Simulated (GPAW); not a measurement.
# Local fields in the dielectric function of H6PbCBr3N (Pm), part 2 of 2

Aim: the dielectric function of H6PbCBr3N (Pm), with and without local fields.

GPAW 26.7.0; LDA and many-body steps on it, plane waves.

So far. Step 4 (ALDA response): The static value is 5.17. Step 5 (RPA response, local-field cutoff (4×4×4 mesh, 298 …): The static value is 5.46.

## 6. RPA response, fewer bands (4×4×4 mesh, 27 bands, screening to 50 eV, broadening 0.2 eV)

Level of this step: linear response, RPA, on LDA, plane waves, PAW (GPAW).

File run.py:

```python
import json
import numpy as np
from gpaw.mpi import world
from gpaw.response.df import DielectricFunction

df = DielectricFunction('full.gpw',
    ecut=50,
    nbands=27,
    eta=0.2,
    frequencies={'type': 'nonlinear', 'domega0': 0.05, 'omega2': 10.0},
    intraband=False,
    txt='df.txt')
res = {'optical': {}, 'eels': []}
for d in 'xyz':
    y0, y = df.get_dielectric_function(direction=d, xc='RPA', filename=None)
    res['optical'][d] = [y0.real, y0.imag, y.real, y.imag]
res['w'] = df.get_frequencies()
for q_c in []:
    res['eels'].append(df.get_eels_spectrum(q_c=q_c, xc='RPA', filename=None))

if world.rank == 0:
    with open('result.json', 'w') as f:
        json.dump(res, f, default=lambda x: x.tolist())
```

Command:

```console
$ mpirun -n 4 gpaw python run.py
```

Numbers of over 12 decimals in the logs are rounded to 6 here.

The program printed:

```text
Using integrator: PointIntegrator
NonLinearFrequencyDescriptor(from 0.000 to 24.258 eV, 243 points)
Nonperiodic BCs:  [False False False]
Using integrator: PointIntegrator
NonLinearFrequencyDescriptor(from 0.000 to 24.258 eV, 243 points)
Nonperiodic BCs:  [False False False]

Calculating chi0 body with:
    Ground state adapter containing:
    Number of spins: 1
    Number of kpoints: 64
    Number of irreducible kpoints: 30
    Number of completely occupied states: 25
    Number of partially occupied states: 25
    Occupied states memory: 16.355515 M / cpu

[...]
Ground state adapter containing:
    Number of spins: 1
    Number of kpoints: 64
    Number of irreducible kpoints: 30
    Number of completely occupied states: 25
    Number of partially occupied states: 25
    Occupied states memory: 16.355515 M / cpu

    Linear response parametrization:
    Number of frequency points: 243
    Planewave cutoff: 50.0
    Number of bands: 27
    Number of planewaves: 179
    Broadening (eta): 0.2
Integrating chi0 head and wings.

Symmetries of q_c:
    Direct symmetries (Uq -> q): 2
    Indirect symmetries (TUq -> q): 2
In total 4 allowed symmetries.

  [... matrices ...]
30 groups of equivalent kpoints. 53.125% reduction.

Integral kind: spectral function wings
```

The job ended after 8.6 s (4 MPI ranks of Arm Neoverse V1, shared host; peak memory 2.6 GiB; 34 s of CPU time).

This step gave:

```
ε at zero frequency           : 3.714
the same without local fields : 3.887
```

## 7. RPA response, scissors (4×4×4 mesh, 298 bands, screening to 50 eV, broadening 0.2 eV)

run.py: that of step 6 with these lines changed.

```diff
@@ -7,3 +7,3 @@
     ecut=50,
-    nbands=27,
+    nbands=298,
     eta=0.2,
@@ -11,2 +11,3 @@
     intraband=False,
+    eshift=1.0,
     txt='df.txt')
```

Command:

```console
$ mpirun -n 4 gpaw python run.py
```

The program printed:

```text
Using integrator: PointIntegrator
NonLinearFrequencyDescriptor(from 0.000 to 83.949 eV, 376 points)
Nonperiodic BCs:  [False False False]
Using integrator: PointIntegrator
NonLinearFrequencyDescriptor(from 0.000 to 83.949 eV, 376 points)
Nonperiodic BCs:  [False False False]

Calculating chi0 body with:
    Ground state adapter containing:
    Number of spins: 1
    Number of kpoints: 64
    Number of irreducible kpoints: 30
    Number of completely occupied states: 25
    Number of partially occupied states: 25
    Occupied states memory: 16.355515 M / cpu

[...]
Ground state adapter containing:
    Number of spins: 1
    Number of kpoints: 64
    Number of irreducible kpoints: 30
    Number of completely occupied states: 25
    Number of partially occupied states: 25
    Occupied states memory: 16.355515 M / cpu

    Linear response parametrization:
    Number of frequency points: 376
    Planewave cutoff: 50.0
    Number of bands: 298
    Number of planewaves: 179
    Broadening (eta): 0.2
Integrating chi0 head and wings.

Symmetries of q_c:
    Direct symmetries (Uq -> q): 2
    Indirect symmetries (TUq -> q): 2
In total 4 allowed symmetries.

  [... matrices ...]
30 groups of equivalent kpoints. 53.125% reduction.

Integral kind: spectral function wings
```

Run time: 98 s. Hardware: 4 MPI ranks; peak memory 3.8 GiB.

This step gave:

```yaml
eps_at_zero_frequency: 4.154
the_same_without_local_fields: 4.637
```

The static value is 4.15.

The ε₂ has structure finer than the step of the table below, so its rows give means over 2 eV, whole bins alone (the curve runs from 0 to 39.8 eV). Peaks (eV: height): xx, no local fields 4.0: 8.83, 9.2: 2.81; xx, local fields 4.0: 8.45; yy, no local fields 4.4: 6.85, 8.2: 2.87; yy, local fields 4.4: 6.39; zz, no local fields 4.6: 6.07, 10.8: 2.71.

RPA, broadening 0.2 eV. The ε₂ by photon energy; means over each step:

```tsv
photon energy (eV)	xx, no local fields	xx, local fields	yy, no local fields	yy, local fields	zz, no local fields	zz, local fields
2	0.480	0.423	0.415	0.367	0.358	0.315
4	5.75	5.37	4.67	4.30	4.36	4.00
6	2.01	1.85	2.21	2.03	2.22	2.03
8	2.22	1.49	2.61	1.83	2.33	1.64
10	2.56	1.84	2.60	1.83	2.58	1.73
12	1.96	1.43	1.95	1.56	2.01	1.50
14	1.65	1.30	1.36	1.10	1.52	1.21
16	1.32	0.854	1.19	0.793	1.21	0.842
18	0.838	0.802	0.878	0.688	0.851	0.715
20	0.599	0.643	0.622	0.636	0.618	0.625
22	0.426	0.571	0.461	0.531	0.462	0.547
24	0.244	0.390	0.287	0.402	0.286	0.405
26	0.195	0.304	0.212	0.333	0.216	0.335
28	0.150	0.280	0.158	0.280	0.160	0.285
30	0.124	0.223	0.131	0.224	0.129	0.230
32	0.108	0.174	0.114	0.189	0.116	0.193
34	0.0926	0.147	0.0949	0.152	0.0946	0.160
36	0.0875	0.123	0.0885	0.130	0.0882	0.131
38	0.0757	0.104	0.0768	0.114	0.0759	0.112
```

## 8. RPA response, unknown integration mode (4×4×4 mesh, 298 bands, screening to 30 eV, broadening 0.2 eV)

run.py: that of step 7 with these lines changed.

```diff
@@ -6,3 +6,3 @@
 df = DielectricFunction('full.gpw',
-    ecut=50,
+    ecut=30,
     nbands=298,
@@ -11,3 +11,3 @@
     intraband=False,
-    eshift=1.0,
+    integrationmode='gaussian',
     txt='df.txt')
```

Command:

```console
$ mpirun -n 4 gpaw python run.py
```

The program printed:

```text

--- the script ended with ---
ValueError: Integration mode "gaussian" not implemented.
```

Run time: 12 s. Hardware: 4 MPI ranks; peak memory 0.79 GiB.

The run stopped with an error after 12 s.

The program's words: ValueError: Integration mode "gaussian" not implemented.

The fault put into this input: unknown integration mode.

## 9. The runs together

Times are wall times on 4 MPI ranks of Arm Neoverse V1, shared host, good to a factor of about two.

```tsv
run	ε(0)	without local fields	time
RPA response	4.89	5.50	5.5 min
ALDA response	5.17	5.50	3 min
RPA response, local-field cutoff (4×4×4 mesh, 298 bands, screening to 5 eV, broadening 0.2 eV)	5.46	5.50	2.5 min
RPA response, fewer bands (4×4×4 mesh, 27 bands, screening to 50 eV, broadening 0.2 eV)	3.71	3.89	8.6 s
RPA response, scissors (4×4×4 mesh, 298 bands, screening to 50 eV, broadening 0.2 eV)	4.15	4.64	98 s
```

## 10. Summary of results

```yaml
rpa_response: ε(0) 4.89
alda_response: ε(0) 5.17
rpa_response_local_field_cutoff_4x4x4_mesh_298_bands_screening_to_5_ev_broadening_0p2_ev: ε(0) 5.46
rpa_response_fewer_bands_4x4x4_mesh_27_bands_screening_to_50_ev_broadening_0p2_ev: ε(0) 3.71
rpa_response_scissors_4x4x4_mesh_298_bands_screening_to_50_ev_broadening_0p2_ev: ε(0) 4.15
```

**Reading.** In the optical limit the electronic ε(0) is 4.89, against 5.50 without local fields. ALDA response: ε(0) = 5.17. RPA response, local-field cutoff (4×4×4 mesh, 298 bands, screening to 5 eV, broadening 0.2 eV): ε(0) = 5.46. RPA response, fewer bands (4×4×4 mesh, 27 bands, screening to 50 eV, broadening 0.2 eV): ε(0) = 3.71. RPA response, scissors (4×4×4 mesh, 298 bands, screening to 50 eV, broadening 0.2 eV): ε(0) = 4.15. ε(0) converges slowly with a Γ-centred mesh, and this one is not shown settled. Unless a shift is named, the levels are those of the density functional, and only a kernel with a long-range part can bind an exciton.

[Paths, hosts, dates, memory and timing lines, banners, echoed tables and standing remarks are left out of the program output.]

[Logs are printed without paths, hosts, clocks, repeated set-up lines and the standing remarks that a program may print on its own settings, such as how far it seeks lower states.]

[Runs of the session that timed out or met a known fault of the program may be left out.]

[Hosts, paths, dates, database ids (printed as entryN), source tags and the programs' standing remarks are cut or masked in the printed files.]
